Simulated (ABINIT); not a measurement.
# CsI (Pm-3m): a self-consistent loop beyond G0W0, cycle by cycle

Wanted: G0W0 and self-consistent gaps of CsI (Pm-3m), with the cost of the cycles.

Main program and level: ABINIT 10.8.3; LDA and many-body steps on it, plane waves.

**1. Starting point**

It takes space group Pm-3m (No. 221, cubic). The conventional cell has a = 4.567 Å, b = 4.567 Å, c = 4.567 Å, α = 90.00°, β = 90.00°, γ = 90.00°. Cs has 8 I at 3.95 Å nearest. Nearest to I lie 8 Cs at 3.95 Å. Farther neighbours and most contacts between anions are not listed.

The cell and positions come from the Crystallography Open Database and are kept as given unless a step says otherwise. Spin-orbit coupling is left out unless a step names it.

**2. Empty states on the mesh, 2×2×2 mesh, 77 bands**

This step: ABINIT 10.8.3; DFT, LDA, plane waves, norm-conserving pseudopotentials.

The sums over transitions need many empty states on a uniform mesh; this step solves for them.

Contents of run.abi:

```
acell 3*1.0 Angstrom
rprim 
  4.566700000000 0.000000000000 0.000000000000
  0.000000000000 4.566700000000 0.000000000000
  0.000000000000 0.000000000000 4.566700000000
ntypat 2
znucl 55 53
natom 2
typat 1 2
xred 
  0.000000000000 0.000000000000 0.000000000000
  0.500000000000 0.500000000000 0.500000000000
pp_dirpath "pseudos"
pseudos "Cs.upf, I.upf"
ecut 31
ngkpt 2 2 2
nshiftk 1
shiftk 0 0 0
kptopt 1
chksymbreak 0
iscf -2
irdden 1
istwfk *1
nband 77
nbdbuf 6
tolwfr 1e-09
nstep 60
prtvol 0
indata_prefix "in"
outdata_prefix "out"
tmpdata_prefix "tmp"
```

Command:

```sh
OMP_NUM_THREADS=1 mpirun -n 4 abinit run.abi > log
```

Numbers of over 12 decimals in the logs are rounded to 6 here.

The log of the run:

```text
.Version 10.8.3 of ABINIT. v10.8.2 released Aug 2026.

 Symmetries : space group Pm -3 m (#221); Bravais cP (primitive cubic)
[... echo of the input left out ...]
== DATASET  1 ==================================================================
-   mpi_nproc: 4, omp_nthreads: 1 (-1 if OMP is not activated)

--- !DatasetInfo
iteration_state: {dtset: 1, }
dimensions: {natom: 2, nkpt: 4, mband: 77, nsppol: 1, nspinor: 1, nspden: 1, mpw: 5400, }
cutoff_energies: {ecut:  31.0, pawecutdg:  -1.0, }
[...]
1.21049    1.21049    1.23149    1.23149    1.23149    1.25719    1.25719    1.30761
   1.30761    1.30761    1.31971    1.31971    1.31971    1.32429    1.35061    1.43760
   1.43760    1.46820    1.46836    1.46849    1.48482
 prteigrs : prtvol=0 or 1, do not print more k-points.

== END DATASET(S) ==============================================================
================================================================================

 -outvars: echo values of variables after computation  --------
            nband          77
             nkpt           4
          spgroup         221
 [... the other variables as echoed above ...]

 Calculation completed.
```

It took 25 s on 4 MPI ranks of Arm Neoverse N1, shared host; peak memory 0.3 GiB; 1.7 min of CPU time.

Numbers from this step:

```
gap                                                           : 3.524 eV
k of the valence top                                          : 0.5, 0.5, 0
k of the conduction bottom                                    : 0, 0, 0
least direct gap                                              : 3.612 eV
k points computed                                             : 4
lowest point of the top converged band, above the valence top : 35.53 eV
```

On this mesh the gap is 3.524 eV.

The density comes from a self-consistent run that is not shown.

**3. Screening, 2×2×2 mesh, 71 bands, screening to 106.1 eV**

The RPA dielectric matrix is built and inverted for each q.

This step: RPA screening on LDA, plane waves, norm-conserving pseudopotentials.

run.abi: that of step 2 with these lines changed.

```diff
@@ -20,10 +20,11 @@
 chksymbreak 0
-iscf -2
-irdden 1
 istwfk *1
-nband 77
-nbdbuf 6
-tolwfr 1e-09
-nstep 60
-prtvol 0
+occopt 1
+irdwfk 1
+optdriver 3
+nband 71
+ecuteps 3.9
+inclvkb 2
+awtr 1
+symchi 1
 indata_prefix "in"
```

The log of the run:

```text
.Version 10.8.3 of ABINIT. v10.8.2 released Aug 2026.

 Symmetries : space group Pm -3 m (#221); Bravais cP (primitive cubic)
[... echo of the input left out ...]
== DATASET  1 ==================================================================
-   mpi_nproc: 4, omp_nthreads: 1 (-1 if OMP is not activated)

--- !DatasetInfo
iteration_state: {dtset: 1, }
dimensions: {natom: 2, nkpt: 4, mband: 71, nsppol: 1, nspinor: 1, nspden: 1, mpw: 5400, }
cutoff_energies: {ecut:  31.0, pawecutdg:  -1.0, }
electrons: {nelect:   1.60000000E+01, charge:   0.00000000E+00, occopt:   1.00000000E+00, tsmear:   1.00000000E-02, }

 SCREENING: Calculation of the susceptibility and dielectric matrices

 Based on a program developped by R.W. Godby, V. Olevano, G. Onida, and L. Reining.
 Incorporated in ABINIT by V. Olevano, G.-M. Rignanese, and M. Torrent.
.Using double precision arithmetic ; gwpc =  8

[... cell and pseudopotentials left out ...]
--------------------------------------------------------------------------------

 ==== K-mesh for the wavefunctions ====
 Number of points in the irreducible wedge :     4
[... list of points left out ...]
 Together with 48 symmetry operations and time-reversal symmetry
 yields     8 points in the full Brillouin Zone.

 ==== Q-mesh for the screening function ====
 Number of points in the irreducible wedge :     4
[... list of points left out ...]
 Together with 48 symmetry operations and time-reversal symmetry
 yields     8 points in the full Brillouin Zone.

 setmesh: FFT mesh size selected  =    30x   30x   30
          total number of points  =        27000

 vcoul_init : cutoff-mode = AUXILIARY_FUNCTION
 q-points for optical limit:   1
     1)      0.000010    0.000020    0.000030

- screening: taking advantage of time-reversal symmetry
- Maximum band index for partially occupied states nbvw = 8
- Remaining bands to be divided among processors   nbcw = 63
- Number of bands treated by each node ~15

 Number of electrons calculated from density =   16.0000; Expected =   16.0000
 average of density, n =  0.024895
 r_s =    2.1245
 omega_plasma =   15.2200 [eV]

 calculating chi0 at frequencies [eV] :
  1    0.000000E+00    0.000000E+00
  2    0.000000E+00    1.521996E+01

--------------------------------------------------------------------------------
  q-point number  1        q = ( 0.000000, 0.000000, 0.000000) [r.l.u.]
--------------------------------------------------------------------------------
[... chi0 elements left out ...]
 For q-point:  0.000010 0.000020 0.000030
  dielectric constant =   4.3845
  dielectric constant without local fields =   5.2101

  Average fulfillment of the sum rule on Im[epsilon] for q-point    1 :     77.37  [%]
[... wings left out ...]
  q-point number  2        q = ( 0.500000, 0.000000, 0.000000) [r.l.u.]
--------------------------------------------------------------------------------
[... chi0 elements left out ...]
  Average fulfillment of the sum rule on Im[epsilon] for q-point    2 :     89.28  [%]

 [... 2 further q-points ...]
```

Elapsed: 8 s, on 4 MPI ranks; peak memory 0.6 GiB.

This step gave:

| Quantity | Value |
| --- | --- |
| ε∞ with local fields, on this mesh, along the program's q direction | 4.385 |
| the same without local fields | 5.210 |
| plasma frequency | 15.22 eV |
| plane waves in the screening matrix | 251 |

Local fields lower ε∞ by 16 %. On a Γ-centred mesh this coarse the value itself is usually too large, while a short band sum pulls it down.

**4. G0W0**

The self-energy is evaluated for the states that the input lists, and the levels follow from it, in one-shot runs by the linearised quasiparticle equation.

This step: G0W0 on LDA, plane waves, norm-conserving pseudopotentials.

run.abi: that of step 3 with these lines changed.

```diff
@@ -23,8 +23,17 @@
 irdwfk 1
-optdriver 3
+optdriver 4
 nband 71
+gwcalctyp 0
+ecutsigx 31
+symsigma 1
+nkptgw 2
+kptgw 
+  0.5000000000 0.5000000000 0.0000000000
+  0.0000000000 0.0000000000 0.0000000000
+bdgw 
+  6 10
+  6 11
 ecuteps 3.9
-inclvkb 2
-awtr 1
-symchi 1
+irdscr 1
+ppmodel 1
 indata_prefix "in"
```

The log of the run:

```text
.Version 10.8.3 of ABINIT. v10.8.2 released Aug 2026.

 Symmetries : space group Pm -3 m (#221); Bravais cP (primitive cubic)
[... echo of the input left out ...]
== DATASET  1 ==================================================================
-   mpi_nproc: 4, omp_nthreads: 1 (-1 if OMP is not activated)

--- !DatasetInfo
iteration_state: {dtset: 1, }
dimensions: {natom: 2, nkpt: 4, mband: 71, nsppol: 1, nspinor: 1, nspden: 1, mpw: 5400, }
cutoff_energies: {ecut:  31.0, pawecutdg:  -1.0, }
electrons: {nelect:   1.60000000E+01, charge:   0.00000000E+00, occopt:   1.00000000E+00, tsmear:   1.00000000E-02, }

 SIGMA: Calculation of the GW corrections

 Based on a program developped by R.W. Godby, V. Olevano, G. Onida, and L. Reining.
 Incorporated in ABINIT by V. Olevano, G.-M. Rignanese, and M. Torrent.
.Using double precision arithmetic ; gwpc =  8

[... cell and pseudopotentials left out ...]
--------------------------------------------------------------------------------

 ==== K-mesh for the wavefunctions ====
 Number of points in the irreducible wedge :     4
[... list of points left out ...]
 Together with 48 symmetry operations and time-reversal symmetry
 yields     8 points in the full Brillouin Zone.

 ==== Q-mesh for screening function ====
 Number of points in the irreducible wedge :     4
[... list of points left out ...]
 Together with 48 symmetry operations and time-reversal symmetry
 yields     8 points in the full Brillouin Zone.

 vcoul_init : cutoff-mode = AUXILIARY_FUNCTION
 q-points for optical limit:   1
     1)      0.000010    0.000020    0.000030
 setmesh: FFT mesh size selected  =    45x   45x   45
          total number of points  =        91125

 Number of electrons calculated from density =   16.0000; Expected =   16.0000
 average of density, n =  0.024895
 r_s =    2.1245
 omega_plasma =   15.2200 [eV]

 === KS Band Gaps ===
  >>>> For spin  1
   Minimum direct gap =   3.6119 [eV], located at k-point      :   0.0000  0.0000  0.0000
   Fundamental gap    =   3.5238 [eV], Top of valence bands at :   0.5000  0.5000  0.0000
                                       Bottom of conduction at :   0.0000  0.0000  0.0000
 SIGMA fundamental parameters:
 PLASMON POLE MODEL  1
 number of plane-waves for SigmaX                 5257
 number of plane-waves for SigmaC and W            251
 number of plane-waves for wavefunctions          5257
 number of bands                                    71
 number of independent spin polarizations            1
 number of spinorial components                      1
 number of k-points in IBZ                           4
 number of q-points in IBZ                           4
 number of symmetry operations                      48
 number of k-points in BZ                            8
 number of q-points in BZ                            8
 number of frequencies for dSigma/dE                 9
 frequency step for dSigma/dE [eV]                0.25
 number of omega for Sigma on real axis              0
 max omega for Sigma on real axis  [eV]           0.00
 zcut for avoiding poles [eV]                     0.10

 EPSILON^-1 parameters (SCR file):
 dimension of the eps^-1 matrix on file            251
 dimension of the eps^-1 matrix used               251
 number of plane-waves for wavefunctions          5257
 number of bands                                    71
 number of q-points in IBZ                           4
 number of frequencies                               2
 number of real frequencies                          1
 number of imag frequencies                          1

 matrix elements of self-energy operator (all in [eV])

 Perturbative Calculation

--- !SelfEnergy_ee
iteration_state: {dtset: 1, }
kpoint     : [   0.500,    0.500,    0.000, ]
spin       : 1
KS_gap     :    4.002
QP_gap     :    5.735
Delta_QP_KS:    1.733
data: !SigmaeeData |
     Band     E0 <VxcDFT>   SigX SigC(E0)      Z dSigC/dE  Sig(E)    E-E0       E
        6   0.350 -10.663 -13.698   1.980   0.799  -0.252 -11.505  -0.842  -0.492
        7   0.350 -10.663 -13.698   1.980   0.799  -0.252 -11.505  -0.842  -0.492
        8   1.222 -11.107 -14.121   2.043   0.799  -0.251 -11.883  -0.776   0.446
        9   5.224  -7.252  -2.994  -3.107   0.831  -0.203  -6.295   0.957   6.181
       10   5.954  -7.778  -3.378  -3.101   0.832  -0.202  -6.698   1.080   7.035

--- !SelfEnergy_ee
iteration_state: {dtset: 1, }
kpoint     : [   0.000,    0.000,    0.000, ]
spin       : 1
KS_gap     :    3.612
QP_gap     :    5.415
Delta_QP_KS:    1.803
data: !SigmaeeData |
     Band     E0 <VxcDFT>   SigX SigC(E0)      Z dSigC/dE  Sig(E)    E-E0       E
        6   1.133 -11.097 -14.092   2.019   0.799  -0.251 -11.877  -0.780   0.354
        7   1.133 -11.097 -14.092   2.019   0.799  -0.251 -11.877  -0.780   0.354
        8   1.133 -11.097 -14.092   2.019   0.799  -0.251 -11.877  -0.780   0.354
        9   4.745  -7.332  -2.931  -3.176   0.835  -0.197  -6.309   1.024   5.769
       10   5.209  -7.250  -3.012  -3.083   0.830  -0.204  -6.291   0.959   6.168
       11   5.209  -7.250  -3.012  -3.083   0.830  -0.204  -6.291   0.959   6.168

== END DATASET(S) ==============================================================
================================================================================

 -outvars: echo values of variables after computation  --------
           etotal      0.0000000000E+00
            nband          71
             nkpt           4
          spgroup         221
 [... the other variables as echoed above ...]

 Calculation completed.
```

Wall time 9.7 s (4 MPI ranks); peak memory 0.6 GiB.

This step gave:

| Quantity | Value |
| --- | --- |
| G0W0 gap on the points computed | 5.323 eV |
| starting gap on the mesh | 3.524 eV |
| k of the valence top | 0.5, 0.5, 0 |
| k of the conduction bottom | 0, 0, 0 |
| Z at the valence top | 0.799 |
| Z at the conduction bottom | 0.835 |
| least direct G0W0 gap on the computed points | 5.415 eV |

The gap on the mesh goes from 3.52 eV to 5.32 eV, a correction of +1.80 eV.

**5. evGW0, cycle 1**

This step: evGW0 on LDA, plane waves, norm-conserving pseudopotentials.

run.abi: that of step 4 with these lines changed.

```diff
@@ -25,12 +25,16 @@
 nband 71
-gwcalctyp 0
+gwcalctyp 10
 ecutsigx 31
 symsigma 1
-nkptgw 2
+nkptgw 4
 kptgw 
+  0.0000000000 0.0000000000 0.0000000000
+  0.5000000000 0.0000000000 0.0000000000
   0.5000000000 0.5000000000 0.0000000000
-  0.0000000000 0.0000000000 0.0000000000
+  0.5000000000 0.5000000000 0.5000000000
 bdgw 
-  6 10
-  6 11
+  1 14
+  1 14
+  1 14
+  1 14
 ecuteps 3.9
```

The log of the run:

```text
.Version 10.8.3 of ABINIT. v10.8.2 released Aug 2026.

 Symmetries : space group Pm -3 m (#221); Bravais cP (primitive cubic)
[... echo of the input left out ...]
== DATASET  1 ==================================================================
-   mpi_nproc: 4, omp_nthreads: 1 (-1 if OMP is not activated)

--- !DatasetInfo
iteration_state: {dtset: 1, }
dimensions: {natom: 2, nkpt: 4, mband: 71, nsppol: 1, nspinor: 1, nspden: 1, mpw: 5400, }
cutoff_energies: {ecut:  31.0, pawecutdg:  -1.0, }
electrons: {nelect:   1.60000000E+01, charge:   0.00000000E+00, occopt:   1.00000000E+00, tsmear:   1.00000000E-02, }

 SIGMA: Calculation of the GW corrections

 Based on a program developped by R.W. Godby, V. Olevano, G. Onida, and L. Reining.
 Incorporated in ABINIT by V. Olevano, G.-M. Rignanese, and M. Torrent.
.Using double precision arithmetic ; gwpc =  8

[... cell and pseudopotentials left out ...]
--------------------------------------------------------------------------------

 ==== K-mesh for the wavefunctions ====
 Number of points in the irreducible wedge :     4
[... list of points left out ...]
 Together with 48 symmetry operations and time-reversal symmetry
 yields     8 points in the full Brillouin Zone.

 ==== Q-mesh for screening function ====
 Number of points in the irreducible wedge :     4
[... list of points left out ...]
 Together with 48 symmetry operations and time-reversal symmetry
 yields     8 points in the full Brillouin Zone.

 vcoul_init : cutoff-mode = AUXILIARY_FUNCTION
 q-points for optical limit:   1
     1)      0.000010    0.000020    0.000030
 setmesh: FFT mesh size selected  =    45x   45x   45
          total number of points  =        91125

 Number of electrons calculated from density =   16.0000; Expected =   16.0000
[...]
kpoint     : [   0.500,    0.500,    0.000, ]
spin       : 1
KS_gap     :    4.002
QP_gap     :    5.735
Delta_QP_KS:    1.733
data: !SigmaeeData |
     Band     E_DFT   <VxcDFT>   E(N-1)  <Hhartree>   SigX  SigC[E(N-1)]    Z     dSigC/dE  Sig[E(N)]  DeltaE  E(N)_pert E(N)_diago
[...]
--- !SelfEnergy_ee
iteration_state: {dtset: 1, }
kpoint     : [   0.500,    0.500,    0.500, ]
spin       : 1
KS_gap     :    8.305
QP_gap     :   10.194
Delta_QP_KS:    1.890
data: !SigmaeeData |
     Band     E_DFT   <VxcDFT>   E(N-1)  <Hhartree>   SigX  SigC[E(N-1)]    Z     dSigC/dE  Sig[E(N)]  DeltaE  E(N)_pert E(N)_diago
[...]
13     8.968    -9.761     8.968    18.729    -4.815    -3.324     0.811    -0.234    -8.446     1.316    10.284    10.591
       14     8.968    -9.761     8.968    18.729    -4.815    -3.324     0.811    -0.234    -8.446     1.316    10.284    10.591

 New Fermi energy :        1.143243E-01 Ha ,    3.110924E+00 eV
 New Exchange energy :    -4.882145E+00 Ha ,   -1.328499E+02 eV

 === QP Band Gaps ===
  >>>> For spin  1
   Minimum direct gap =   5.8131 [eV], located at k-point      :   0.0000  0.0000  0.0000
   Fundamental gap    =   5.7206 [eV], Top of valence bands at :   0.5000  0.5000  0.0000
                                       Bottom of conduction at :   0.0000  0.0000  0.0000

 writing QP data on file : out_QPS

 Convergence of QP corrections
 >>>>> For spin  1 <<<<<
.  kptgw no:  1; Maximum DeltaE = (   1.349   0.005) for band index: 13
.  kptgw no:  2; Maximum DeltaE = (   1.305   0.000) for band index: 14
.  kptgw no:  3; Maximum DeltaE = (  -1.415  -0.081) for band index:  4
.  kptgw no:  4; Maximum DeltaE = (   1.170   0.653) for band index:  1

== END DATASET(S) ==============================================================
================================================================================

 -outvars: echo values of variables after computation  --------
           etotal      0.0000000000E+00
            nband          71
             nkpt           4
          spgroup         221
 [... the other variables as echoed above ...]

 Calculation completed.
```

Run time: 34 s. Hardware: 4 MPI ranks; peak memory 0.96 GiB; 2.3 min of CPU time.

This step gave:

```yaml
quasiparticle_gap_on_the_mesh: 5.72 eV
gap_of_the_density_functional_on_the_mesh: 3.524 eV
k_of_the_valence_top: 0.5, 0.5, 0
k_of_the_conduction_bottom: 0, 0, 0
z_at_the_valence_top: 0.799
z_at_the_conduction_bottom: 0.835
least_direct_quasiparticle_gap_on_the_computed_points: 5.813 eV
```

Against G0W0 in ABINIT (2×2×2 mesh, 71 bands, screening to 106.1 eV, Godby-Needs plasmon pole), the gap moves by +0.397 eV. This first cycle still uses the starting levels; it takes the full correction, at all points of the mesh, and its linearised value is 5.323 eV.

**6. evGW0, cycle 2**

The corrected levels of the last cycle go back in.

run.abi: that of step 5 with these lines changed.

```diff
@@ -42,2 +42,3 @@
 ppmodel 1
+irdqps 1
 indata_prefix "in"
```

The log of the run:

```text
.Version 10.8.3 of ABINIT. v10.8.2 released Aug 2026.

 Symmetries : space group Pm -3 m (#221); Bravais cP (primitive cubic)
[... echo of the input left out ...]
== DATASET  1 ==================================================================
-   mpi_nproc: 4, omp_nthreads: 1 (-1 if OMP is not activated)

--- !DatasetInfo
iteration_state: {dtset: 1, }
dimensions: {natom: 2, nkpt: 4, mband: 71, nsppol: 1, nspinor: 1, nspden: 1, mpw: 5400, }
cutoff_energies: {ecut:  31.0, pawecutdg:  -1.0, }
[...]
.  kptgw no:  2; Maximum DeltaE = (  -1.114   0.037) for band index:  1
.  kptgw no:  3; Maximum DeltaE = (  -0.982   0.108) for band index:  1
.  kptgw no:  4; Maximum DeltaE = (  -1.260  -0.107) for band index:  1

== END DATASET(S) ==============================================================
================================================================================

 -outvars: echo values of variables after computation  --------
           etotal      0.0000000000E+00
            nband          71
             nkpt           4
          spgroup         221
 [... the other variables as echoed above ...]

 Calculation completed.
```

Wall time 34 s (4 MPI ranks); peak memory 0.96 GiB; 2.3 min of CPU time.

This step gave:

* quasiparticle gap on the mesh: 5.61 eV
* gap of the density functional on the mesh: 3.524 eV
* k of the valence top: 0.5, 0.5, 0
* k of the conduction bottom: 0, 0, 0
* least direct quasiparticle gap on the computed points: 5.701 eV

Against the cycle before, the gap moves by −0.110 eV.

(Continued in part 2 of 3.)

[Paths, hosts, dates, memory and timing lines, banners, echoed tables and standing remarks are left out of the program output.]

[Logs are printed without paths, hosts, clocks, repeated set-up lines and the standing remarks that a program may print on its own settings, such as how far it seeks lower states.]

[Runs of the session that timed out or met a known fault of the program may be left out.]

[Hosts, paths, dates, database ids (printed as entryN), source tags and the programs' standing remarks are cut or masked in the printed files.]

[G0W0 gaps are taken among the corrected bands and points alone; a level outside them can change the order at an edge.]

[Where the unnamed code stands beside ABINIT at settings called matched, ABINIT's density can come from a denser mesh and the files from another edition; pairs whose starting gaps differed by over 0.03 eV were left out, so agreement reads better than it is.]
